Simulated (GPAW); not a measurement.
# Cost against accuracy in the optics of LiBr

Aim: to see which settings the spectrum of LiBr depends on, and what each costs.

Calculated with GPAW 26.7.0; DFT, PBE, plane-wave PAW (GPAW data sets), scalar-relativistic, RPA, optical limit.

### 1. The structure

It takes space group Fm-3m (No. 225, cubic). The conventional cell has a = 5.501 Å, b = 5.501 Å, c = 5.501 Å, α = 90.00°, β = 90.00°, γ = 90.00°. Nearest to Br lie 6 Li at 2.75 Å. Li has 6 Br at 2.75 Å nearest. Farther neighbours and most contacts between anions are not listed.

### 2. Ground state

First the ground state: is it a metal or has it a gap?

This step: DFT, PBE, plane-wave PAW (GPAW data sets), scalar-relativistic, ground state (GPAW 26.7.0).

gs.py reads:

```python
from ase import Atoms
from ase.dft.bandgap import bandgap
from gpaw import GPAW, PW, FermiDirac

atoms = Atoms(['Br', 'Li'],
              cell=[[0.000000000000, 2.750650000000, 2.750650000000],
                    [2.750650000000, 0.000000000000, 2.750650000000],
                    [2.750650000000, 2.750650000000, 0.000000000000]],
              scaled_positions=[[0.500000000000, 0.500000000000, 0.500000000000],
                                [0.000000000000, 0.000000000000, 0.000000000000]],
              pbc=[True, True, True])
atoms.calc = GPAW(mode=PW(500), xc='PBE', kpts={'size': (7, 7, 7), 'gamma': True},
                  occupations=FermiDirac(0.05), maxiter=150, txt='gs.txt')
print('energy (eV)', atoms.get_potential_energy())
print('Fermi level (eV)', atoms.calc.get_fermi_level())
print('valence electrons', atoms.calc.get_number_of_electrons())
print('gap (eV)', bandgap(atoms.calc, output=None)[0])
print('direct gap (eV)', bandgap(atoms.calc, direct=True, output=None)[0])
atoms.calc.write('gs.gpw')
```

Run with:

```bash
OMP_NUM_THREADS=1 python gs.py
```

Numbers of over 12 decimals in the logs are rounded to 6 here.

Output:

```text
__  _  _
 | _ |_)|_||  |
 |__||  | ||/\| - 26.7.0

Versions:
  Python: 3.12.14
  ASE:    3.29.0
  Numpy:  2.5.5
  Scipy:  1.18.1
  Libxc:  7.0.0

Input parameters:
  mode=PW(ecut=500.0),
  kpts=MonkhorstPack(size=(7, 7, 7), gamma=True),
  maxiter=150,
  occupations=Occupations(name='fermi-dirac', width=0.05, fixmagmom=False),
  xc=XC(name='PBE')

Diagonalizing LCAO Hamiltonian
Converting LCAO to pw mode

[...]
|          1 |         0.844 |     2.000 |
|          2 |         0.844 |     2.000 |
[...]
|          6 |        13.126 |     0.000 |
|          7 |        13.126 |     0.000 |

Gap: 4.936 eV
Transition (v -> c):
  (s=0, k=0, n=3, [0.00, 0.00, 0.00]) -> (s=0, k=0, n=4, [0.00, 0.00, 0.00])
No difference between direct/indirect transitions

--- standard output ---
energy (eV) -6.608562
Fermi level (eV) 3.111678
valence electrons 8.0
gap (eV) 4.936329
direct gap (eV) 4.936329
[key lines of the parts left out:]
Converged in 7 steps
Free energy:      -6.608562
dipole moment: (-3.170406, -3.170406, -3.170406)  # |e|*Ang
```

Run time: 5 s. Hardware: 1 thread of Arm Neoverse V1, shared host; peak memory 0.13 GiB.

This step gave:

* energy: -6.609 eV
* Fermi energy: 3.112 eV
* gap on the k-mesh: 4.936 eV
* direct gap on the mesh: 4.936 eV
* electrons: 8

There is a gap, 4.94 eV on this mesh (points off the mesh can give less), so no carriers' term is needed.

### 3. Bands for the response

The response needs many more empty bands than the density does.

This step: DFT, PBE, plane-wave PAW (GPAW data sets), scalar-relativistic, bands at fixed density (GPAW 26.7.0).

nscf.py reads:

```python
from ase.dft.bandgap import bandgap
from gpaw import GPAW, FermiDirac

calc = GPAW('gs.gpw').fixed_density(kpts={'size': (11, 11, 11), 'gamma': True}, nbands=42, convergence={'bands': 36},
                                    occupations=FermiDirac(0.001), txt='nscf.txt')
print('gap (eV)', bandgap(calc, output=None)[0])
print('direct gap (eV)', bandgap(calc, direct=True, output=None)[0])
print('top band over the Fermi level (eV)', min(calc.get_eigenvalues(kpt=k)[35] for k in range(len(calc.get_ibz_k_points()))) - calc.get_fermi_level())
calc.write('full.gpw', mode='all')
```

Run with:

```bash
OMP_NUM_THREADS=1 python nscf.py
```

Output:

```text
Diagonalizing LCAO Hamiltonian
Converting LCAO to pw mode
convergence criteria:
- Maximum integral of absolute [eigenst]ate change: 4e-08 eV^2 / valence electron
maximum number of iterations: 150

SCF iterations
|iter     |      energy | eigst |  dens |
|iter:   1||             | +3.99 |       |
|iter:   2||             | +2.61 |       |
|iter:   3||             | +1.55 |       |
[...]
|iter:  14||             | -6.82 |       |
|iter:  15||             | -7.28 |       |
|iter:  16||             | -7.76c|       |
SCF steps: 16
  __  _  _
 | _ |_)|_||  |
 |__||  | ||/\| - 26.7.0

Versions:
  Python: 3.12.14
  ASE:    3.29.0
  Numpy:  2.5.5
  Scipy:  1.18.1
  Libxc:  7.0.0

Input parameters:
  mode=PW(ecut=500.0),
  convergence={'bands': 36},
  gpts=array([21, 21, 21]),
  kpts=MonkhorstPack(size=(11, 11, 11), gamma=True),
  maxiter=150,
  nbands=42,
  occupations=Occupations(name='fermi-dirac', width=0.001, fixmagmom=False),
  parallel={},
  xc=XC(name='PBE')

--- standard output ---
gap (eV) 4.930098
direct gap (eV) 4.936329
top band over the Fermi level (eV) 41.180360
```

Elapsed: 82 s, on 1 thread; peak memory 0.18 GiB.

Read-outs, printed or worked out from the files:

* gap on the k-mesh: 4.930 eV

### 4. Dielectric function, RPA

Transitions between filled and empty bands, summed over the zone, give the optical response, so mesh, band count and broadening shape it.

The induced potential is part of this response.

This step: DFT, PBE, plane-wave PAW (GPAW data sets), scalar-relativistic, RPA, optical limit (GPAW 26.7.0).

df.py reads:

```python
from gpaw.response.df import DielectricFunction

df = DielectricFunction('full.gpw', frequencies={'type': 'nonlinear', 'domega0': 0.03, 'omega2': 8},
                        ecut=50,
                        eta=0.15,
                        nbands=36,
                        txt='df.txt')
for direction in ['x']:
    df.get_dielectric_function(xc='RPA', direction=direction, filename=f'df_{direction}.csv')
```

Run with:

```bash
OMP_NUM_THREADS=1 python df.py
```

Output:

```text
Using integrator: PointIntegrator
NonLinearFrequencyDescriptor(from 0.000 to 62.066 eV, 492 points)
Nonperiodic BCs:  [False False False]
Using integrator: PointIntegrator
NonLinearFrequencyDescriptor(from 0.000 to 62.066 eV, 492 points)
Nonperiodic BCs:  [False False False]

Calculating chi0 body with:
    Ground state adapter containing:
    Number of spins: 1
    Number of kpoints: 1331
    Number of irreducible kpoints: 56
    Number of completely occupied states: 4
    Number of partially occupied states: 4

    Linear response parametrization:
    q_c: [0.0, 0.0, 0.0]
[...]
Calculating chi0 optical extensions with:
    Ground state adapter containing:
    Number of spins: 1
    Number of kpoints: 1331
    Number of irreducible kpoints: 56
    Number of completely occupied states: 4
    Number of partially occupied states: 4

    Linear response parametrization:
    Number of frequency points: 492
    Planewave cutoff: 50.0
    Number of bands: 36
    Number of planewaves: 27
    Broadening (eta): 0.15
Integrating chi0 head and wings.

Symmetries of q_c:
    Direct symmetries (Uq -> q): 48
    Indirect symmetries (TUq -> q): 0
In total 48 allowed symmetries.

56 groups of equivalent kpoints. 95.792637% reduction.

Integral kind: spectral function wings
```

It took 7.5 s on 1 thread; peak memory 0.19 GiB.

This step gave:

```
electronic dielectric constant ε∞, mean over x, y and z (by symmetry where fewer were run) : 3.138
main peak of Im epsilon, first axis                                                        : 7.778 eV
```

The Im ε, E ∥ x has structure finer than the step of the table below, so its rows give means over 0.5 eV, whole bins alone (the curve runs from 0 to 14.0 eV). Peaks (eV: height): 7.04: 4.63, 7.79: 5.89, 8.89: 4.13.

Values under the direct gap are tails of Lorentzian lines. The Im ε, E ∥ x by photon energy; means over each step:

photon energy (eV), Im ε, E ∥ x and a bar:
```
      0.5       0.00 
      1.0       0.01 
      1.5       0.02 
      2.0       0.02 
      2.5       0.03 
      3.0       0.04 
      3.5       0.06 
      4.0       0.08 
      4.5       0.14 #
      5.0       0.40 ##
      5.5       1.01 ######
      6.0       2.47 ################
      6.5       3.81 ########################
      7.0       3.91 #########################
      7.5       4.77 ##############################
      8.0       3.99 #########################
      8.5       3.13 ####################
      9.0       3.89 ########################
      9.5       3.53 ######################
     10.0       3.50 ######################
     10.5       3.14 ####################
     11.0       3.29 #####################
     11.5       2.71 #################
     12.0       2.59 ################
     12.5       1.62 ##########
     13.0       1.21 ########
     13.5       0.91 ######
```

### 5. Scissors of 0.4 eV

The gap is opened by hand; the transitions move up and the static response falls.

Changes to df.py since step 4:

```diff
@@ -6,2 +6,3 @@
                         nbands=36,
+                        eshift=0.4,
                         txt='df.txt')
```

Run with:

```bash
OMP_NUM_THREADS=1 python df.py
```

Output:

```text
Using integrator: PointIntegrator
NonLinearFrequencyDescriptor(from 0.000 to 62.066 eV, 492 points)
Nonperiodic BCs:  [False False False]
Using integrator: PointIntegrator
NonLinearFrequencyDescriptor(from 0.000 to 62.066 eV, 492 points)
Nonperiodic BCs:  [False False False]

Calculating chi0 body with:
    Ground state adapter containing:
    Number of spins: 1
    Number of kpoints: 1331
    Number of irreducible kpoints: 56
    Number of completely occupied states: 4
    Number of partially occupied states: 4

    Linear response parametrization:
    q_c: [0.0, 0.0, 0.0]
[...]
Calculating chi0 optical extensions with:
    Ground state adapter containing:
    Number of spins: 1
    Number of kpoints: 1331
    Number of irreducible kpoints: 56
    Number of completely occupied states: 4
    Number of partially occupied states: 4

    Linear response parametrization:
    Number of frequency points: 492
    Planewave cutoff: 50.0
    Number of bands: 36
    Number of planewaves: 27
    Broadening (eta): 0.15
Integrating chi0 head and wings.

Symmetries of q_c:
    Direct symmetries (Uq -> q): 48
    Indirect symmetries (TUq -> q): 0
In total 48 allowed symmetries.

56 groups of equivalent kpoints. 95.792637% reduction.

Integral kind: spectral function wings
```

The job ended after 9.2 s (1 thread; peak memory 0.19 GiB).

This step gave:

| Property | Result |
| --- | --- |
| electronic dielectric constant ε∞, mean over x, y and z (by symmetry where fewer were run) | 3.050 |
| main peak of Im epsilon, first axis | 8.180 eV |

The Im ε has structure finer than the step of the table below, so its rows give means over 0.25 eV, whole bins alone (the curve runs from 0 to 14.0 eV). Peaks (eV: height): base run 7.041: 4.63, 7.788: 5.89, 8.895: 4.13; scissors of 0.4 eV 7.438: 4.62, 8.208: 5.87, 9.284: 4.14.

The runs together. The Im ε by photon energy; means over each step:

```tsv
photon energy (eV)	base run	scissors of 0.4 eV
0.25	0.00231	0.00198
0.50	0.00465	0.00399
0.75	0.00706	0.00604
1.00	0.00958	0.00818
1.25	0.0122	0.0104
1.50	0.0151	0.0128
1.75	0.0182	0.0154
2.00	0.0216	0.0182
2.25	0.0254	0.0212
2.50	0.0298	0.0247
2.75	0.0348	0.0286
3.00	0.0407	0.0331
3.25	0.0479	0.0384
3.50	0.0567	0.0447
3.75	0.0680	0.0524
4.00	0.0831	0.0621
4.25	0.105	0.0746
4.50	0.140	0.0918
4.75	0.217	0.117
5.00	0.371	0.163
5.25	0.688	0.274
5.50	0.973	0.478
5.75	1.50	0.799
6.00	2.46	1.14
6.25	3.44	1.85
6.50	3.93	2.89
6.75	3.60	3.68
7.00	4.24	3.93
7.25	3.64	3.68
7.50	4.87	4.15
7.75	5.76	3.88
8.00	3.89	5.43
8.25	2.46	5.42
8.50	3.14	2.91
8.75	3.87	2.68
9.00	3.95	3.43
9.25	3.54	4.04
9.50	3.45	3.78
9.75	3.81	3.46
10.00	3.49	3.59
10.25	3.13	3.79
10.50	3.10	3.31
10.75	3.26	3.08
11.00	3.35	3.20
11.25	2.97	3.30
11.50	2.68	3.32
11.75	2.67	2.76
12.00	2.74	2.74
12.25	1.97	2.70
12.50	1.61	2.56
12.75	1.48	1.73
13.00	1.23	1.59
13.25	0.885	1.42
13.50	0.927	1.07
13.75	0.857	0.869
```

ε∞ goes from 3.14 to 3.05 and the main peak goes from 7.78 to 8.18 eV, at about the same cost with the bands' step included (this step alone took 9.2 s, against 7.5 s).

### 6. Scissors of 0.8 eV

A scissors shift moves all empty bands up rigidly, as a cheap stand-in for the quasiparticle correction.

Changes to df.py since step 5:

```diff
@@ -6,3 +6,3 @@
                         nbands=36,
-                        eshift=0.4,
+                        eshift=0.8,
                         txt='df.txt')
```

Run with:

```bash
OMP_NUM_THREADS=1 python df.py
```

Output:

```text
Using integrator: PointIntegrator
NonLinearFrequencyDescriptor(from 0.000 to 62.066 eV, 492 points)
Nonperiodic BCs:  [False False False]
Using integrator: PointIntegrator
NonLinearFrequencyDescriptor(from 0.000 to 62.066 eV, 492 points)
Nonperiodic BCs:  [False False False]

Calculating chi0 body with:
    Ground state adapter containing:
    Number of spins: 1
    Number of kpoints: 1331
    Number of irreducible kpoints: 56
    Number of completely occupied states: 4
    Number of partially occupied states: 4

    Linear response parametrization:
    q_c: [0.0, 0.0, 0.0]
[...]
Calculating chi0 optical extensions with:
    Ground state adapter containing:
    Number of spins: 1
    Number of kpoints: 1331
    Number of irreducible kpoints: 56
    Number of completely occupied states: 4
    Number of partially occupied states: 4

    Linear response parametrization:
    Number of frequency points: 492
    Planewave cutoff: 50.0
    Number of bands: 36
    Number of planewaves: 27
    Broadening (eta): 0.15
Integrating chi0 head and wings.

Symmetries of q_c:
    Direct symmetries (Uq -> q): 48
    Indirect symmetries (TUq -> q): 0
In total 48 allowed symmetries.

56 groups of equivalent kpoints. 95.792637% reduction.

Integral kind: spectral function wings
```

It took 7.3 s on 1 thread; peak memory 0.19 GiB.

This step gave:

- electronic dielectric constant ε∞, mean over x, y and z (by symmetry where fewer were run): 2.970
- main peak of Im epsilon, first axis: 8.572 eV

The Im ε has structure finer than the step of the table below, so its rows give means over 0.5 eV, whole bins alone (the curve runs from 0 to 14.0 eV). Peaks (eV: height): base run 7.04: 4.63, 7.79: 5.89, 8.89: 4.13; scissors of 0.8 eV 7.85: 4.63, 8.58: 5.90, 9.68: 4.15.

The runs together. Table of Im ε by photon energy; means over each step:

```tsv
photon energy (eV)	base run	scissors of 0.8 eV
0.5	0.00466	0.00345
1.0	0.00959	0.00706
1.5	0.0151	0.0110
2.0	0.0216	0.0155
2.5	0.0299	0.0209
3.0	0.0409	0.0276
3.5	0.0570	0.0364
4.0	0.0839	0.0488
4.5	0.144	0.0680
5.0	0.399	0.103
5.5	1.01	0.209
6.0	2.47	0.612
6.5	3.81	1.43
7.0	3.91	3.21
7.5	4.77	3.79
8.0	3.99	4.00
8.5	3.13	5.44
9.0	3.89	2.87
9.5	3.53	3.69
10.0	3.50	3.66
10.5	3.14	3.68
11.0	3.29	3.24
11.5	2.71	3.24
12.0	2.59	3.09
12.5	1.62	2.72
13.0	1.21	2.22
13.5	0.906	1.53
```

ε∞ goes from 3.14 to 2.97 and the main peak goes from 7.78 to 8.57 eV, at about the same cost with the bands' step included (this step alone took 7.3 s, against 7.5 s).

### 7. Scissors of 1.2 eV

Changes to df.py since step 6:

```diff
@@ -6,3 +6,3 @@
                         nbands=36,
-                        eshift=0.8,
+                        eshift=1.2,
                         txt='df.txt')
```

Run with:

```bash
OMP_NUM_THREADS=1 python df.py
```

Output:

```text
Using integrator: PointIntegrator
NonLinearFrequencyDescriptor(from 0.000 to 62.066 eV, 492 points)
Nonperiodic BCs:  [False False False]
Using integrator: PointIntegrator
NonLinearFrequencyDescriptor(from 0.000 to 62.066 eV, 492 points)
Nonperiodic BCs:  [False False False]

Calculating chi0 body with:
    Ground state adapter containing:
    Number of spins: 1
    Number of kpoints: 1331
    Number of irreducible kpoints: 56
    Number of completely occupied states: 4
    Number of partially occupied states: 4

    Linear response parametrization:
    q_c: [0.0, 0.0, 0.0]
[...]
Calculating chi0 optical extensions with:
    Ground state adapter containing:
    Number of spins: 1
    Number of kpoints: 1331
    Number of irreducible kpoints: 56
    Number of completely occupied states: 4
    Number of partially occupied states: 4

    Linear response parametrization:
    Number of frequency points: 492
    Planewave cutoff: 50.0
    Number of bands: 36
    Number of planewaves: 27
    Broadening (eta): 0.15
Integrating chi0 head and wings.

Symmetries of q_c:
    Direct symmetries (Uq -> q): 48
    Indirect symmetries (TUq -> q): 0
In total 48 allowed symmetries.

56 groups of equivalent kpoints. 95.792637% reduction.

Integral kind: spectral function wings
```

Run time: 7.4 s. Hardware: 1 thread; peak memory 0.19 GiB.

Numbers from this step:

```
electronic dielectric constant ε∞, mean over x, y and z (by symmetry where fewer were run) : 2.897
main peak of Im epsilon, first axis                                                        : 8.972 eV
```

The Im ε has structure finer than the step of the table below, so its rows give means over 0.25 eV, whole bins alone (the curve runs from 0 to 14.0 eV). Peaks (eV: height): base run 7.041: 4.63, 7.788: 5.89, 8.895: 4.13; scissors of 1.2 eV 8.208: 4.54, 8.959: 5.88, 10.096: 4.14.

The runs together. The Im ε by photon energy; means over each step:

```tsv
photon energy (eV)	base run	scissors of 1.2 eV
0.25	0.00231	0.00150
0.50	0.00465	0.00300
0.75	0.00706	0.00454
1.00	0.00958	0.00613
1.25	0.0122	0.00778
1.50	0.0151	0.00951
1.75	0.0182	0.0113
2.00	0.0216	0.0133
2.25	0.0254	0.0154
2.50	0.0298	0.0177
2.75	0.0348	0.0203
3.00	0.0407	0.0232
3.25	0.0479	0.0264
3.50	0.0567	0.0301
3.75	0.0680	0.0343
4.00	0.0831	0.0393
4.25	0.105	0.0453
4.50	0.140	0.0526
4.75	0.217	0.0617
5.00	0.371	0.0735
5.25	0.688	0.0895
5.50	0.973	0.113
5.75	1.50	0.153
6.00	2.46	0.246
6.25	3.44	0.424
6.50	3.93	0.747
6.75	3.60	1.06
7.00	4.24	1.67
7.25	3.64	2.68
7.50	4.87	3.59
7.75	5.76	3.96
8.00	3.89	3.61
8.25	2.46	4.25
8.50	3.14	3.71
8.75	3.87	5.19
9.00	3.95	5.66
9.25	3.54	3.38
9.50	3.45	2.55
9.75	3.81	3.29
10.00	3.49	3.98
10.25	3.13	3.88
10.50	3.10	3.51
10.75	3.26	3.52
11.00	3.35	3.83
11.25	2.97	3.42
11.50	2.68	3.13
11.75	2.67	3.16
12.00	2.74	3.30
12.25	1.97	3.38
12.50	1.61	2.89
12.75	1.48	2.75
13.00	1.23	2.72
13.25	0.885	2.71
13.50	0.927	1.87
13.75	0.857	1.63
```

ε∞ goes from 3.14 to 2.90 and the main peak goes from 7.78 to 8.97 eV, at about the same cost with the bands' step included (this step alone took 7.4 s, against 7.5 s).

(Part 1 of 2 ends here.)

[Machine, clock and banner lines and Python warnings are left out of the logs.]

[Logs are printed without paths, hosts, clocks, repeated set-up lines and the standing remarks that a program may print on its own settings, such as how far it seeks lower states.]

[Hosts, paths, dates, database ids (printed as entryN), source tags and the programs' standing remarks are cut or masked in the printed files.]
